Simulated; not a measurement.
# ZnO (zincite): second-harmonic generation and kin

Aim: the second-order susceptibility of ZnO (zincite), which has no centre of inversion.

Calculated with an electronic-structure code; DFT, PBE, plane-wave PAW, default files, scalar-relativistic, independent-particle optical response without local fields.

### 1. Starting point

It takes space group P6_3mc (No. 186, hexagonal). The conventional cell has a = 3.249 Å, b = 3.249 Å, c = 5.206 Å, α = 90.00°, β = 90.00°, γ = 120.00°. Nearest to Zn lie 4 O at 1.97 to 1.98 Å. Nearest to O lie 4 Zn at 1.97 to 1.98 Å. Farther neighbours and most contacts between anions are not listed.

### 2. Ground state and bands

First the ground state: is it a metal or has it a gap?

This step: DFT, PBE, plane-wave PAW, default files, scalar-relativistic, ground state.

input.yaml

```yaml
crystal:
  lattice:
    - [3.249308, 0.0, 0.0]
    - [-1.624654, 2.8139832727, 0.0]
    - [0.0, 0.0, 5.205709]
  atoms:
    - { symbol: Zn, position: [0.6666666667, 0.3333333333, 0.0] }
    - { symbol: Zn, position: [0.3333333333, 0.6666666667, 0.5] }
    - { symbol: O, position: [0.3333333333, 0.6666666667, 0.87901] }
    - { symbol: O, position: [0.6666666667, 0.3333333333, 0.37901] }
kpoints:
  mp_grid: { grid: [8, 8, 5] }
  band_path:
    path:
      - [[0.0, 0.0, 0.0], [0.5, 0.0, 0.0], [0.33333333, 0.33333333, 0.0], [0.0, 0.0, 0.0], [0.0, 0.0, 0.5], [0.5, 0.0, 0.5], [0.33333333, 0.33333333, 0.5], [0.0, 0.0, 0.5]]
      - [[0.5, 0.0, 0.5], [0.5, 0.0, 0.0]]
      - [[0.33333333, 0.33333333, 0.0], [0.33333333, 0.33333333, 0.5]]
    npoints: 6
scf:
  occupations: { method: fermi_dirac, width: 0.05 }
  n_extra_bands: 8
hamiltonian:
  xc: pbe
  pseudopotentials: { kind: paw }
output:
  forces: true
  stress: true
  populations: true
  write_bands: true
  write_density: true
  write_potential: true
  elf: true
  volumetric_format: npy
```

Launch:

```console
$ dft run input.yaml --threads 4 --pin off --max-ram 8192MiB --backend cpu --events-out ev --progress --plain --runs-dir out
```

Numbers of over 12 decimals in the logs are rounded to 6 here.

Log:

```text
[...]
Crystal: 4 atoms, lattice volume = 47.598 Å³
Basis set: ecut = 420 eV, 941 PW (Γ), exchange–correlation on 48×48×72 points (8 copies of the dense FFT grid, shifted against one another)
Bands: 26, of which v1, the nominal top of the filled ones, is band 18 counted from 1 (17 counted from 0)
[...]
Space group: P63mc (ITA 186), of the structure as read, at distance tolerance 3.6e-5 Å
k-points: 30 of 320 (time reversal used)
[...]
preconditioner: auto → Resta (q_TF=auto, 2.604 Å⁻¹)  ε∞=5.4  [insulator: Δε(μ)=0.806 eV  Ē_g=15.321 eV  σ=0.050 eV  W_gap=1.00  n_scr=22 (ndim 8)  ℏωp=32.3 eV  f_vac=0.035  D(μ)=0.00/eV (n_scr^D=0)  ε∞_Penn≈5.4]
[...]
SCF 1 converged in 6 iterations: F = -7773.666130 eV  dr2 = 2.65e-8
[...]
SCF converged after 6 iterations
Free energy (F): -7773.666130 eV
[...]
Fermi energy:    7.660552 eV
[...]
```

The job ended after 1.1 s (4 threads of Intel Xeon 6975P-C (Granite Rapids), shared host; peak memory 0.43 GiB).

This step gave:

```
free energy                  : -7773.6661 eV
Fermi energy                 : 7.661 eV
gap by band count            : 0.8044 eV
electrons                    : 36
symmetry operations          : 12
pressure                     : 4.914 GPa
volume                       : 47.60 Å³
gap on the path              : 0.8044 eV
least direct gap on the path : 0.8044 eV
```

There is a gap, 0.80 eV on the path. The cell is left with a pressure of 4.9 GPa and forces up to 0.07 eV/Å, as it stands unrelaxed at this level.

### 3. Spectrum

With the density converged, the vertical transitions are summed over the zone.

This step: DFT, PBE, plane-wave PAW, default files, scalar-relativistic, independent-particle optical response without local fields.

input.yaml, the sections that differ from step 2:

```yaml
kpoints:
  mp_grid: { grid: [8, 8, 5] }
scf:
  occupations: { method: fixed }
output:
  optics:
    e_range: [0, 22]
    de: 0.05
    sigma: 0.2
    nscf_kmesh: { grid: [12, 12, 6] }
    bands: { spectra_wanted_up_to: 22 }
# crystal, hamiltonian: as in step 2
```

Log:

```text
[...]
Crystal: 4 atoms, lattice volume = 47.598 Å³
Basis set: ecut = 420 eV, 941 PW (Γ)
Bands: 22, of which v1, the nominal top of the filled ones, is band 18 counted from 1 (17 counted from 0)
Symmetry: 12 space group operations
[...]
k-points: 30 of 320 (time reversal used)
[...]
SCF iter   1: F=—  HF=-7773.665020 eV  |F-HF|=—  |Δ(HF+E_count)|=         —  Δρ=6.65e-4  dr2=6.44e-5  ethr=1.77e-3  ⟨swp⟩=5.2  Hψ=2698  notcnv=0  defer=54
[...]
SCF iter   9: F=-7773.666217 eV  HF=-7773.666217 eV  |F-HF|=4.55e-12  |Δ(HF+E_count)|=  1.82e-10  Δρ=1.08e-7  dr2=4.66e-12  ethr=1.00e-12  ⟨swp⟩=3.3  Hψ=2724  notcnv=0
SCF 1 converged in 9 iterations: F = -7773.666217 eV  dr2 = 4.66e-12
[...]
NSCF: frozen V_eff on 76 k-points
output.optics: what the bands over the 47 summed would add to eps1, eps2 and the energy-loss function is held between a lower and an upper bound (7 Lanczos steps). eps1, eps2 and their loss function (loss_summed_bands) are given on every row as the summed bands alone make them. Along an axis, on a row where the two bounds hold the loss function to about 1 % of the greater of itself and 0.5 % of |1/eps|, its cell (loss_completed) is given, with the completed eps1 and eps2 that it is formed of (a cell that is left empty reads nan in the table and null in the record). The two bounds hold it so along every axis on all 441 rows up to 22.000 eV. [rest of the remark cut]
SCF converged after 9 iterations
Free energy (F): -7773.666217 eV
[...]
Internal energy: -7773.666217 eV  (E = F + TS)
E sigma→0 (E₀):  -7773.666217 eV
Fermi energy:    7.222036 eV
[...]
--- Band table (eV; the first three rows and the last of 30) ---
  k-point 0: bands = [... 14 lower, 6.4118, 7.1495, 7.2220, 7.2220, 8.0265, 12.4529, 15.4879, 20.0995]
  k-point 1: bands = [... 14 lower, 6.4907, 6.4907, 7.1461, 7.1461, 8.8641, 12.1202, 15.7890, 20.0908]
  k-point 2: bands = [... 14 lower, 6.6962, 6.6962, 6.9467, 6.9467, 10.0895, 11.2530, 16.6823, 18.1723]
  k-point 29: bands = [... 14 lower, 4.4222, 4.9905, 5.8291, 6.0236, 14.3139, 14.6606, 15.4611, 15.9029]
```

It took 22 s on 4 threads; peak memory 0.97 GiB.

The column dr2 measures how far the density is from self-consistency, as an energy; F and HF (Harris–Foulkes) agree once it is small.

Numbers from this step:

* electronic dielectric constant ε∞, mean over x, y and z (by symmetry where fewer were run): 5.214
* absorption onset, first axis (α over 10⁴ cm⁻¹, or the direct gap if that lies higher): 0.8216 eV
* main peak of Im epsilon, first axis: 10.21 eV
* photocurrent from vertical transitions in a film 500 nm thick on a perfect mirror (two passes), AM1.5G, no front reflection, all carriers collected: 52.55 mA/cm²
* least direct gap on the mesh: 0.8044 eV
* bands summed: 47
* spectra valid up to: 36.07 eV
* program's estimate of the k-sum error in Im epsilon: 0.02 %
* electrons in the f-sum: 15.40

The Im ε has structure finer than the step of the table below, so its rows give means over 0.5 eV, whole bins alone (the curve runs from 0 to 22 eV). Peaks (eV: height): E ∥ x or y 6.60: 2.79, 10.20: 4.97, 11.95: 3.96, 12.60: 4.04; E ∥ z 6.75: 3.24, 9.05: 3.04, 10.80: 4.55, 12.05: 4.92.

The Im ε by photon energy; means over each step:

```
photon energy (eV)  E ∥ x or y   E ∥ z
               0.5      0.0607  0.0247
               1.0        1.12   0.936
               1.5        1.64    1.70
               2.0        1.58    1.73
               2.5        1.48    1.65
               3.0        1.40    1.58
               3.5        1.36    1.52
               4.0        1.37    1.50
               4.5        1.41    1.51
               5.0        1.51    1.58
               5.5        1.71    1.72
               6.0        2.12    2.02
               6.5        2.67    2.85
               7.0        2.65    3.00
               7.5        2.47    2.54
               8.0        2.19    2.35
               8.5        2.15    2.50
               9.0        2.53    2.98
               9.5        3.22    2.71
              10.0        4.52    2.49
              10.5        4.82    3.54
              11.0        4.38    3.87
              11.5        3.43    3.25
              12.0        3.74    4.63
              12.5        3.72    4.80
              13.0        3.46    4.31
              13.5        3.41    3.89
              14.0        3.33    3.60
              14.5        2.53    2.13
              15.0        1.73    1.48
              15.5        1.31    1.15
              16.0        1.23    1.27
              16.5        1.07    1.25
              17.0       0.980    1.10
              17.5       0.986   0.992
              18.0       0.968   0.978
              18.5       0.930   0.961
              19.0       0.665   0.677
              19.5       0.520   0.504
              20.0       0.520   0.469
              20.5       0.497   0.417
              21.0       0.508   0.516
              21.5       0.510   0.465
```

### 4. Second-order susceptibility

Perturbation theory gives the static χ(2) as a third derivative of the energy, with local fields and without empty bands; it vanishes with a centre of inversion.

This step: DFT, PBE, plane-wave PAW, default files, scalar-relativistic, static second-order response by perturbation theory.

Changes to input.yaml since step 3:

```diff
@@ -17,8 +17,3 @@
   pseudopotentials: { kind: paw }
-output:
-  optics:
-    e_range: [0, 22]
-    de: 0.05
-    sigma: 0.2
-    nscf_kmesh: { grid: [12, 12, 6] }
-    bands: { spectra_wanted_up_to: 22 }
+dielectric:
+  raman: true
```

Log:

```text
[...]
Crystal: 4 atoms, lattice volume = 47.598 Å³
Basis set: ecut = 420 eV, 941 PW (Γ), exchange–correlation on 48×48×72 points (8 copies of the dense FFT grid, shifted against one another)
Bands: 22, of which v1, the nominal top of the filled ones, is band 18 counted from 1 (17 counted from 0)
[...]
k-points: 93 of 320 (irreducible under 2 space group operations, time reversal used)
[...]
SCF 1 converged in 9 iterations: F = -7773.666129 eV  dr2 = 8.11e-12
[...]
DFPT response loops at Γ: preconditioner auto → Resta (q_TF=auto, 2.604 Å⁻¹)  ε∞=8.6 (no band partly filled); β = 1.00, the filter's whole step (`scf.mixing.beta` (0.50) is not read by the response loops at its default; to damp them type it under 1.00, their step now; it binds the ground state too); Broyden in place of MSR1
[...]
Bands: 19, of which v1, the nominal top of the filled ones, is band 18 counted from 1 (17 counted from 0)
k-points: 224
[...]
SCF 1 converged in 7 iterations: F = -7773.669507 eV  dr2 = 6.34e-11
[...]
SCF converged after 9 iterations
Free energy (F): -7773.666129 eV
[...]
Fermi energy:    7.222057 eV
[...]
ε∞ (high-frequency dielectric tensor):
[...]
solved inside a basis spanned on kpoints, on 14×14×8 k-points transformed towards the longest dipole: ε∞ is read to err by 1.8e-2, Z* by 1.4e-2 e (field_mesh: kpoints solves on kpoints); Z* is corrected for what the basis lacks
[...]
```

The job ended after 2.9 min (4 threads; peak memory 2.5 GiB; 11 min of CPU time).

This step gave:

```
largest chi(2) component at low energy : 99.61 pm/V
```

Static second-order susceptibility; symmetry ties some of these components together. Chi2, by row:

```
component  χ(2) (pm/V)  d (pm/V)
      xxz        41.19     20.59
      yyz        41.19     20.59
      zzz       -99.61     -49.8
```

### 5. Summary of results

```json
{
  "gap on the path": "0.804 eV",
  "least direct gap on the path": "0.804 eV",
  "electronic dielectric constant ε∞, mean over x, y and z (by symmetry where fewer were run) (independent particles)": "5.21",
  "absorption onset, first axis (α over 10⁴ cm⁻¹, or the direct gap if that lies higher)": "0.822 eV",
  "main peak of Im epsilon, first axis": "10.2 eV",
  "photocurrent from vertical transitions in a film 500 nm thick on a perfect mirror (two passes), AM1.5G, no front reflection, all carriers collected": "52.5 mA/cm²",
  "largest chi(2) component at low energy (second-order susceptibility)": "99.6 pm/V"
}
```

What this shows: The largest component at low energy is 99.6 pm/V. In the base spectrum excitons and phonon-assisted transitions are missing, and so are local fields; PBE gaps are as a rule too small, which pulls the onset down and ε∞ up. In the base run ε includes the program's bounded estimate of what the bands above those summed add.

[Logs are printed without paths, hosts, clocks, repeated set-up lines and the standing remarks that a program may print on its own settings, such as how far it seeks lower states.]

[Hosts, paths, dates, database ids (printed as entryN), source tags and the programs' standing remarks are cut or masked in the printed files.]
